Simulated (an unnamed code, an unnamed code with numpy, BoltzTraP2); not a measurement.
# BaAlSiH: Seebeck coefficient, 300 K against p-type doping, fitted and tested on a withheld row

System: BaAlSiH, 1 Ba, 1 Al, 1 Si and 1 H in the cell, space group P3m1. Cell as run: a = 4.267, b = 4.267, c = 5.016 Å, angles 90.0, 90.0, 120.0°, 4 atoms. From the study “Band extrema and thermoelectric coefficients of BaAlSiH”.

Method: DFT LDA, scalar-relativistic, plane waves, PAW (unnamed code). Settings shared by all rows: cutoff 420 eV. Semilocal functionals usually give gaps that are too small, and light masses that are too light along with them. Spin–orbit coupling is left out, which can shift and split bands of the heavier elements.

Boltzmann transport in rigid bands with a constant relaxation time, without phonon drag. Mean of the diagonal.

The table, with one value held back:

```
p-type doping (cm⁻³)  Seebeck coefficient, 300 K (μV/K)
            1.000e17                              681.9
            1.000e18                              483.7
            3.000e18                                  ?
            1.000e19                              287.2
            3.000e19                              197.1
            1.000e20                              111.0
            3.000e20                               60.0
            1.000e21                               61.0
```

Q: Fit the rows given and predict the Seebeck coefficient, 300 K at p-type doping = 3.000e18 cm⁻³.

**Law.** For a non-degenerate semiconductor the Seebeck coefficient moves by (k/e) ln 10 = 198 μV/K for each decade of carriers, a straight line in log10 n. Only rows with |S| over 200 μV/K (a picked bound, near the onset of degeneracy) and past any maximum of |S| are used. In symbols, S = c0 + c1 log10 n, with Seebeck coefficient, 300 K in μV/K.

**Fit.** Least squares on 3 rows: the means are 18 for log10 n and 484.267 for the value; the sums about the means are Sxx = 2 and Sxy = -394.7. So c1 = Sxy/Sxx = -197.35 and c0 = 484.267 − c1 × 18 = 4036.57.

```
p-type doping (cm⁻³)  log10 n  computed     fit  computed − fit
            1.000e17       17     681.9  681.62            0.28
            1.000e18       18     483.7  484.27           -0.57
            1.000e19       19     287.2  286.92            0.28
```

The slope is -197 μV/K a decade, 99 % of the non-degenerate 198.

**Prediction.** At p-type doping = 3.000e18 cm⁻³, log10 n = 18.477, so the law predicts 390.13 μV/K. The computed value is 389.5 μV/K, 0.63 below the prediction (0.2 % of it). The row lies between fitted rows, so this is an interpolation.

Wall times in the study that this comes from, which may hold more runs than are used here (unnamed code, LDA, BaAlSiH, 4 atoms, cutoff 420 eV), all on 2 threads of Arm Neoverse V2, shared host:

| run | k-mesh | dense mesh | runs | wall time |
| --- | --- | --- | --- | --- |
| SCF | 6×6×4 | – | 1 | 1.4 s |
| cell relaxation | 9×9×6 | – | 1 | 34 s |
| cell relaxation | 9×9×8 | – | 2 | 9.7 to 22 s each |
| SCF, dense-mesh levels and bands, from a saved state | 9×9×8 | 18×18×12 | 1 | 26 s |
| SCF and states at listed k-points, from a saved state | 9×9×8 | – | 3 | 6.4 to 16 s each |

[Launcher and loader lines and one remark on files are left out of these logs.]

[Logs are printed without paths, hosts, clocks, repeated set-up lines and the standing remarks that a program may print on its own settings, such as how far it seeks lower states.]

[Hosts, paths, dates, database ids (printed as entryN), source tags and the programs' standing remarks are cut or masked in the printed files.]
